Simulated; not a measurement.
# Angle-resolved view of bilayer T-PtS2

Aim: the bands that angle-resolved photoemission would see on bilayer T-PtS2, and the vacuum level.

Calculated with an electronic-structure code; DFT, PBEsol, plane-wave PAW, default files, scalar-relativistic, in the first sound run; inputs show where later runs differ.

This is a report of a sequence of runs, with most program output left out.

**1. Starting point**

The cell holds 6 atoms: 4 S and 2 Pt. Its edges and angles: a = 3.543 Å, b = 3.543 Å, c = 22.326 Å, α = 90.0°, β = 90.0°, γ = 120.0°. It derives from PtS2. How the cell was made: sheets cut from a layered crystal; 2 sheets. Regions: L1, 1 atom (1 S); L2, 1 atom (1 Pt); L3, 1 atom (1 S); mid, 1 atom (1 S); rest, 2 atoms (1 Pt and 1 S). Vacuum lies along c.

**2. Relaxing the atoms**

The cut or typed positions aren't at rest, and spectra shift with geometry, so the relaxation comes first. A dispersion term is on, which sets the spacing of the sheets.

input.yaml reads:

```yaml
crystal:
  lattice:
    - [3.5432, 0.0, 0.0]
    - [-1.7716, 3.068501211, 0.0]
    - [0.0, 0.0, 22.3264152]
  atoms:
    - { symbol: S, position: [0.333333333, 0.666666667, 0.664075046] }
    - { symbol: Pt, position: [0.0, 0.0, 0.612843911] }
    - { symbol: S, position: [0.666666667, 0.333333333, 0.561612775] }
    - { symbol: S, position: [0.333333333, 0.666666667, 0.438387225] }
    - { symbol: Pt, position: [0.0, 0.0, 0.387156089] }
    - { symbol: S, position: [0.666666667, 0.333333333, 0.335924954] }
kpoints:
  mp_grid: { grid: [6, 6, 1] }
scf:
  occupations: { method: fermi_dirac, width: 0.02 }
  n_extra_bands: 8
hamiltonian:
  xc: pbesol
  pseudopotentials: { kind: paw }
  dispersion: d3bj
output:
  forces: true
  write_potential: true
  volumetric_format: []
relax:
  f_tol: 0.03
  max_steps: 45
```

On the command line:

```sh
> dft run input.yaml --threads 4 --pin off --max-ram 10240MiB --backend cpu --events-out ev --progress --plain --runs-dir out
```

Run time: 4.5 s. Hardware: 4 threads of Intel Xeon 6975P-C (Granite Rapids), shared host; peak memory 0.62 GiB; 15 s of CPU time.

The steps of the relaxation:

```tsv
step	energy less that of the first step (eV)	largest force component (eV/Å)
1	0.0000	0.9392
2	-0.1842	0.1965
3	-0.2393	0.1804
4	-0.2415	0.0572
5	-0.2420	0.0043
```

The run keeps the 12 symmetry operations that it works with, so distortions that break them were not tested.

The atoms that moved most (Å):

```tsv
atom	dx	dy	dz	length
S3	0.000	0.000	-0.357	0.357
S4	0.000	0.000	0.357	0.357
Pt5	0.000	0.000	0.313	0.313
Pt2	0.000	0.000	-0.313	0.313
S6	0.000	0.000	0.233	0.233
S1	0.000	0.000	-0.233	0.233
```

Final coordinates:

```xyz
6
Lattice="3.5432 0.0000 0.0000 -1.7716 3.0685 0.0000 0.0000 0.0000 22.3264" Properties=species:S:1:pos:R:3
S     0.0000    2.0457   14.5930
Pt    0.0000    0.0000   13.3697
S     1.7716    1.0228   12.1823
S     0.0000    2.0457   10.1441
Pt    0.0000    0.0000    8.9568
S     1.7716    1.0228    7.7335
```

A gap read on the k-mesh alone can miss the band edges.

This step gave:

```
free energy                                                         : -28311.4769 eV
Fermi energy                                                        : 2.332 eV
symmetry operations                                                 : 12
gap on the k-mesh                                                   : 0.9579 eV
ionisation potential, upper face                                    : 5.562 eV
upper vacuum level less the lowest empty level (Kohn–Sham affinity) : 4.604 eV
ionisation potential, lower face                                    : 5.562 eV
```

The relaxation ends 40 meV an atom lower, with a largest force component of 0.0043 eV/Å.

**3. Bands by layer**

The main run: bands along the zone's path, each state's share in the top and middle regions, the DOS and the planar potential.

input.yaml reads:

```yaml
crystal:
  lattice:
    - [3.5432000002, 0.0, 0.0]
    - [-1.7716000001, 3.0685012108, 0.0]
    - [0.0, 0.0, 22.3264152]
  atoms:
    - { symbol: S, position: [0.3333333333, 0.6666666667, 0.6536181717] }
    - { symbol: Pt, position: [0.0, 0.0, 0.5988267476] }
    - { symbol: S, position: [0.6666666667, 0.3333333333, 0.5456447312] }
    - { symbol: S, position: [0.3333333333, 0.6666666667, 0.4543552688] }
    - { symbol: Pt, position: [0.0, 0.0, 0.4011732524] }
    - { symbol: S, position: [0.6666666667, 0.3333333333, 0.3463818283] }
kpoints:
  mp_grid: { grid: [12, 12, 1] }
scf:
  occupations: { method: fermi_dirac, width: 0.02 }
  n_extra_bands: 8
hamiltonian:
  xc: pbesol
  pseudopotentials: { kind: paw }
output:
  forces: true
  write_potential: true
  volumetric_format: []
  efg: { contact_densities: true }
  dos:
    projected: true
    de: 0.05
    e_range: [-30, 12]
    method: { smearing: { sigma: 0.12, scheme: gaussian } }
  eigenstates:
    kpoints:
      - [0.33333333, 0.33333333, 0.0]
      - [0.31666667, 0.31666667, 0.0]
      - [0.3, 0.3, 0.0]
      - [0.28333333, 0.28333333, 0.0]
      - [0.26666667, 0.26666667, 0.0]
      - [0.25, 0.25, 0.0]
      # [... 40 more points ...]
      - [0.36666667, 0.26666667, 0.0]
      - [0.35, 0.3, 0.0]
    e_range: [-8.0, 6.0]
    unfold:
      supercell_matrix: [[1, 0, 0], [0, 1, 0], [0, 0, 1]]
      layers:
        axis: 3
        edges: [0.167222, 0.413693, 0.567211, 0.567311, 0.832778]
```

Run time: 7.8 s. Hardware: 4 threads; peak memory 0.78 GiB; 28 s of CPU time.

Numbers from this step:

```yaml
free_energy: -28309.6582 eV
fermi_energy: 2.397 eV
gap_on_the_k_mesh: 0.6525 eV
zero_of_energy: valence-band maximum
share_of_occupied_states_in_no_projected_shell: 0.0112 of the occupied states in the window
ionisation_potential_upper_face: 5.352 eV
upper_vacuum_level_less_the_lowest_empty_level_kohn_sham_affinity: 4.814 eV
ionisation_potential_lower_face: 5.352 eV
gap_on_the_path: 0.538 eV
```

A(k,E), total over k along the path and E. Zero: valence-band maximum.

Values in eV⁻¹, 12 rows by 16 columns, each cell a mean:
```
0.45 0.39 0.33 0.29 0.67 1.85 2.00 2.01 1.51 1.01 1.34 1.54 1.65 1.17 0.43 0.44
0.12 0.11 0.12 0.14 0.16 0.34 0.89 0.58 0.23 0.19 0.21 0.25 0.28 0.20 0.14 0.12
0.75 0.56 0.51 0.59 0.53 1.27 1.80 1.54 0.93 0.83 0.92 1.16 1.37 1.07 0.85 0.78
1.47 2.04 2.19 1.99 2.26 2.08 1.69 1.92 2.31 1.88 1.84 2.06 1.97 2.18 1.99 1.43
1.39 1.04 0.99 1.16 1.11 0.89 0.56 0.74 0.77 1.07 0.95 0.45 0.30 0.40 0.81 1.40
0.38 0.60 0.94 1.32 1.72 1.33 1.29 1.26 1.61 1.48 0.95 0.41 0.24 0.27 0.35 0.36
2.49 1.84 2.18 3.19 3.31 3.40 4.17 3.70 3.32 3.51 2.75 1.41 1.11 1.51 2.04 2.50
2.01 2.95 3.02 1.82 1.66 2.01 1.53 1.86 1.87 1.51 2.47 4.04 3.80 2.97 2.43 2.00
2.82 2.27 1.54 1.37 1.14 1.92 2.67 2.37 1.48 1.56 2.15 3.14 4.29 4.08 3.14 2.85
3.27 3.18 2.82 2.82 3.10 1.95 1.09 1.43 2.55 2.63 2.26 2.20 1.97 2.57 3.07 3.25
1.88 2.46 3.04 2.97 1.81 1.28 1.19 1.22 1.51 2.53 2.80 2.27 2.28 2.17 2.32 1.90
3.28 2.76 2.61 2.64 3.15 3.61 3.72 3.68 3.41 2.82 2.57 1.77 0.99 1.21 2.09 3.23
```
Columns: k along the path (Å⁻¹) from 0 to 2.80; rows upwards: E (eV) from -7.38 to 5.16.

A(k,E), top over k along the path and E. Zero: valence-band maximum.

Ten even steps from '_' (0.04 eV⁻¹) to '@' (2.62 eV⁻¹), each cell a mean:
```
________________..::------------::....::::::::::--::________
____________________..........______________....____________
________________________..__________________________________
____________________________________________________________
____________________..::::::....________............________
::::::::::......::::::::::::::........::::::::::::::....::::
....::----::::----::--::::::------::::::::------------::....
----::::::--::......__________..::::::::::..______....------
......______......__________________..____________________..
______________....................__________________________
______....::::::::::..........::::--::....__________________
::::::::::--++++++++++======++++++++==::......__......::::::
++==--::--==----::::--==++==----::--==++==::......----====++
::::--====::::....::--::::::--::......--==**++====------::::
..::==**++==------....________..::------==++%%@@%%**++--::..
==++==::..............::--::..........::--==++****++++++++==
++--::........::--++************==----====--::::::------==++
++****++======++++::....__....::==----::::::::::::--==++++++
....::--======--::::............::------------------==--....
::--------====--::..............::--====----------::::----::
++==------====++**++++========++**++++====--::::::::::--==++
--------::::::::--==++******++==--::::::::..________..::----
```
Columns: k along the path (Å⁻¹) from 0 to 2.80; rows upwards: E (eV) from -7.38 to 5.16.

A(k,E), middle over k along the path and E. Zero: valence-band maximum.

Values in eV⁻¹, 12 rows by 16 columns, each cell a mean:
```
0.19 0.15 0.12 0.09 0.14 0.43 0.36 0.42 0.38 0.33 0.45 0.48 0.51 0.36 0.16 0.19
0.04 0.04 0.04 0.04 0.05 0.12 0.35 0.21 0.07 0.06 0.07 0.08 0.09 0.07 0.05 0.04
0.29 0.21 0.18 0.22 0.19 0.46 0.64 0.55 0.34 0.31 0.34 0.41 0.46 0.36 0.30 0.30
0.52 0.71 0.78 0.72 0.84 0.73 0.56 0.65 0.84 0.68 0.61 0.65 0.63 0.70 0.66 0.51
0.37 0.30 0.31 0.38 0.37 0.38 0.27 0.34 0.29 0.33 0.27 0.14 0.10 0.13 0.24 0.38
0.10 0.17 0.28 0.42 0.58 0.51 0.60 0.54 0.56 0.47 0.34 0.16 0.09 0.10 0.11 0.10
0.61 0.48 0.66 1.00 1.12 1.21 1.57 1.36 1.16 1.18 0.85 0.51 0.49 0.57 0.57 0.62
0.70 0.93 0.89 0.56 0.59 0.80 0.60 0.74 0.72 0.52 0.76 1.08 0.91 0.69 0.72 0.70
0.75 0.57 0.39 0.40 0.36 0.52 0.67 0.62 0.43 0.49 0.67 0.96 1.32 1.20 0.85 0.76
0.84 0.84 0.78 0.85 0.94 0.53 0.28 0.38 0.74 0.79 0.67 0.63 0.51 0.69 0.80 0.84
0.48 0.77 0.99 0.91 0.51 0.36 0.32 0.34 0.43 0.72 0.75 0.67 0.75 0.74 0.77 0.49
1.48 1.20 1.05 0.94 0.96 1.03 1.05 1.05 1.00 0.94 1.02 0.72 0.38 0.47 0.88 1.45
```
Columns: k along the path (Å⁻¹) from 0 to 2.80; rows upwards: E (eV) from -7.38 to 5.16.

Peaks of A(k,E) at the labelled points: for each region the eleven nearest the zero at most, each over 6 % of that point's highest, and the highest may be left out; weight and spread sum the levels within three half widths or 0.3 eV, so near peaks share levels. Peaks of the spectral function, the first 40 of 89 rows:

```tsv
point	weight on	E (eV)	A (1/eV)	weight near the peak	rms spread of levels (eV)
K	total	-6.96	4.511	6	0.328
K	total	-6.4	5.193	5	0.275
K	total	-4.6	6.051	5	0.214
K	total	-4.12	3.257	7	0.413
K	total	-3.7	3.966	3	0.197
K	total	-2.78	2.259	1	0
K	total	-2.12	3.96	4	0.234
K	total	-1.66	3.851	4	0.234
K	total	0.76	3.33	2	0
K	total	2	3.307	2	0
K	top	-6.94	1.212	2.028	0.314
K	top	-6.38	2.16	1.787	0.253
K	top	-4.6	2.46	1.976	0.204
K	top	-4.12	1.22	2.848	0.423
K	top	-3.7	1.67	1.208	0.188
K	top	-2.78	0.695	0.265	0
K	top	-2.12	1.599	1.674	0.233
K	top	-1.66	1.636	1.674	0.233
K	top	0.76	1.369	0.827	0
K	top	2	1.125	0.676	0
K	middle	-6.96	2.486	2.379	0.281
K	middle	-6.44	1.231	1.806	0.254
K	middle	-4.56	1.562	1.337	0.223
K	middle	-4.12	0.958	1.781	0.391
K	middle	-3.7	0.957	0.778	0.207
K	middle	-2.78	0.972	0.502	0
K	middle	-2.12	1.105	0.978	0.231
K	middle	-1.68	0.862	0.978	0.231
K	middle	0.76	0.878	0.52	0
K	middle	2	1.298	0.794	0
Γ	total	-5.8	1.943	1	0
Γ	total	-4.08	6.413	4	0.027
Γ	total	-2.5	2.281	1	0
Γ	total	-1.78	6.394	6	0.24
Γ	total	-1.32	4.319	6	0.24
Γ	total	-0.2	1.889	1	0
Γ	total	1.76	3.473	2	0
Γ	total	2.54	3.484	2	0
Γ	total	3.96	1.936	1	0
Γ	total	4.64	2.34	2	0.176
```

The DOS has structure finer than the step of the table below, so its rows give means over 1 eV, whole bins alone (the curve runs from -17.6 to 4.89 eV). Peaks (eV: height): total -13.3: 8.64, -6.7: 7.72, -4.5: 8.40, -3.2: 10.1; S 3p -7.3: 3.71, -1.5: 4.60, 1.3: 3.74, 2.0: 3.99; Pt 5d -7.3: 2.30, -6.4: 4.18, -4.5: 5.00, -3.2: 7.08; S 3s -13.3: 7.25; Pt 6s -14.8: 0.404, -14.5: 0.350, -7.3: 0.419, -3.2: 0.458.

* holds the states left over by the projection beside any projected weight of its own. Table of DOS by E, zero at the valence-band maximum; means over each step; values in states/eV/cell:

```tsv
E (eV)	total	S 3p	Pt 5d	S 3s	Pt 6s	Pt 6p*
-17	0	0	0	0	0	0
-16	0.212	0.00601	0.00157	0.129	0.0746	2.0e-4
-15	1.12	0.0660	0.0240	0.734	0.287	0.00257
-14	2.69	0.124	0.250	2.07	0.232	0.00783
-13	3.93	0.0935	0.443	3.32	0.0466	0.0109
-12	0.0591	0.00115	0.00197	0.0555	1.2e-5	1.7e-4
-11	0	0	0	0	0	0
-10	0	0	0	0	0	0
-9	0	0	0	0	0	0
-8	0.867	0.488	0.240	0.0222	0.108	0.00800
-7	5.50	2.70	2.43	0.108	0.217	0.0520
-6	5.20	2.30	2.45	0.219	0.160	0.0666
-5	5.62	2.21	2.94	0.266	0.129	0.0811
-4	3.69	1.20	2.30	0.0864	0.0455	0.0578
-3	6.11	2.04	3.59	0.188	0.199	0.0918
-2	5.59	3.50	1.84	0.102	0.0377	0.115
-1	3.12	2.32	0.669	0.0381	0.0142	0.0802
0	0.318	0.243	0.0482	0.0149	0.00304	0.00863
1	3.90	2.22	1.29	0.199	0.0167	0.163
2	3.99	2.61	1.10	0.0939	0.0201	0.159
3	0.0967	0.0673	0.0273	3.1e-4	3.1e-6	0.00182
4	0.0887	0.00301	7.1e-4	7.2e-4	0.00167	0.0826
```

Sums over each group's atoms; a table of it gives point samples, which can step over narrow peaks. DOS of the group against E, zero at the valence-band maximum; 7 of 12 lines; values in states/eV:

```tsv
E (eV)	layer 2: Pt 5d	other layers: Pt 5d	layer 1: S 3p	other layers: S 3p	layer 3: S 3p	middle: S 3p	layer 3: S 3s
-17	0	0	0	0	0	0	0
-16	2.4e-4	2.4e-4	7.3e-4	7.3e-4	1.0e-4	1.0e-4	0.0177
-15	0.0115	0.0115	0.0133	0.0133	0.0239	0.0239	0.262
-14	0.111	0.111	0.0202	0.0202	0.0361	0.0361	0.762
-13	0.193	0.193	0.00915	0.00915	0.0218	0.0218	0.520
-12	0	0	0	0	1.3e-6	1.3e-6	4.5e-5
-11	0	0	0	0	0	0	0
-10	0	0	0	0	0	0	0
-9	0	0	0	0	0	0	0
-8	0.0806	0.0806	0.0595	0.0595	0.104	0.104	9.5e-4
-7	0.864	0.864	0.256	0.256	0.749	0.749	0.00888
-6	0.923	0.923	0.504	0.504	0.577	0.577	0.0550
-5	1.23	1.23	0.721	0.721	0.274	0.274	0.0567
-4	0.503	0.503	0.131	0.131	0.152	0.152	0.0103
-3	1.62	1.62	0.709	0.709	0.667	0.667	0.0587
-2	0.920	0.920	1.02	1.02	0.746	0.746	0.0299
-1	0.258	0.258	0.582	0.582	0.391	0.391	0.0141
0	0.0201	0.0201	0.0666	0.0666	0.111	0.111	0.00963
1	0.605	0.605	0.601	0.601	0.371	0.371	0.0633
2	0.761	0.761	0.761	0.761	1.04	1.04	0.0304
3	5.8e-5	5.8e-5	6.6e-5	6.6e-5	7.5e-5	7.5e-5	0
```

This run's widths, added to any smearing of the DOS itself: Gaussian 0.35 eV, Lorentzian 0.1 eV plus 0.08 an eV of depth. Intensity against binding energy, zero at the valence-band maximum; values in % of the maximum within 13 eV:

```tsv
binding energy (eV)	21.2 eV	150 eV	1486.7 eV	5950 eV
-1	1.44	1.94	1.37	1.29
0	5.60	11.2	4.45	3.74
1	31.1	58.7	23.7	19.9
2	61.8	90.2	52.7	47.8
3	84.5	77.3	82.7	81.4
4	56.7	47.4	55.9	55.2
5	71.1	71.6	69.2	67.5
6	62.0	68.8	59.1	57.1
7	56.2	64.3	52.3	50.2
8	15.2	20.7	14.3	13.7
9	3.95	6.03	4.41	4.25
10	1.94	4.44	3.07	2.97
11	1.19	5.75	3.63	3.51
12	-	13.6	7.98	7.70
13	-	45.9	26.5	25.6
14	-	41.0	23.5	23.0
15	-	19.7	10.9	11.1
16	-	7.94	4.45	4.57
17	-	3.37	1.95	1.96
```

Maxima picked by a test of local sharpness, so broad peaks and shoulders can be missing; peaks within 0.45 eV of a curve's cut are left out. Valence peaks, by row:

```tsv
photon energy (eV)	binding energy (eV)	height (% of the maximum within 13 eV)	main shell	its share (%)
21.2	6.481	74.16	Pt 5d	78.88
21.2	4.581	86.73	Pt 5d	83.89
21.2	3.231	100	Pt 5d	87.28
21.2	1.831	63.23	Pt 5d	62.89
150	13.38	53.83	S 3s	90.94
150	6.481	77.03	S 3p	69.94
150	4.681	78.9	S 3p	62.35
150	3.131	79.04	S 3p	59.14
150	1.631	100	S 3p	85.65
1487	13.38	31.05	S 3s	74.76
1487	6.481	70.21	Pt 5d	88.16
1487	4.581	85.54	Pt 5d	89.95
1487	3.281	100	Pt 5d	92.64
1487	1.881	52.94	Pt 5d	80.08
5950	13.38	30.04	S 3s	72.29
5950	6.481	67.95	Pt 5d	93.78
5950	4.581	84.06	Pt 5d	94.24
5950	3.281	100	Pt 5d	95.37
```

From the valence-band maximum. The planar mean, electrostatic potential by z:

```tsv
z (Å)	planar mean, electrostatic potential (eV)
0	5.35
1	5.35
2	5.35
3	5.35
4	5.35
5	5.34
6	5.15
7	0.908
8	-7.94
9	-15.0
10	-7.73
11	1.24
12	-6.08
13	-13.2
14	-10.4
15	-3.80
16	4.80
17	5.33
18	5.35
19	5.35
20	5.35
21	5.35
22	5.35
```

[end of part 1 of 2]

[Logs are printed without paths, hosts, clocks, repeated set-up lines and the standing remarks that a program may print on its own settings, such as how far it seeks lower states.]

[Hosts, paths, dates, database ids (printed as entryN), source tags and the programs' standing remarks are cut or masked in the printed files.]

[Maps of the electrostatic potential energy from the program leave out the sawtooth potential of an applied field or a dipole correction, so their vacuum need not be flat; work functions include it.]
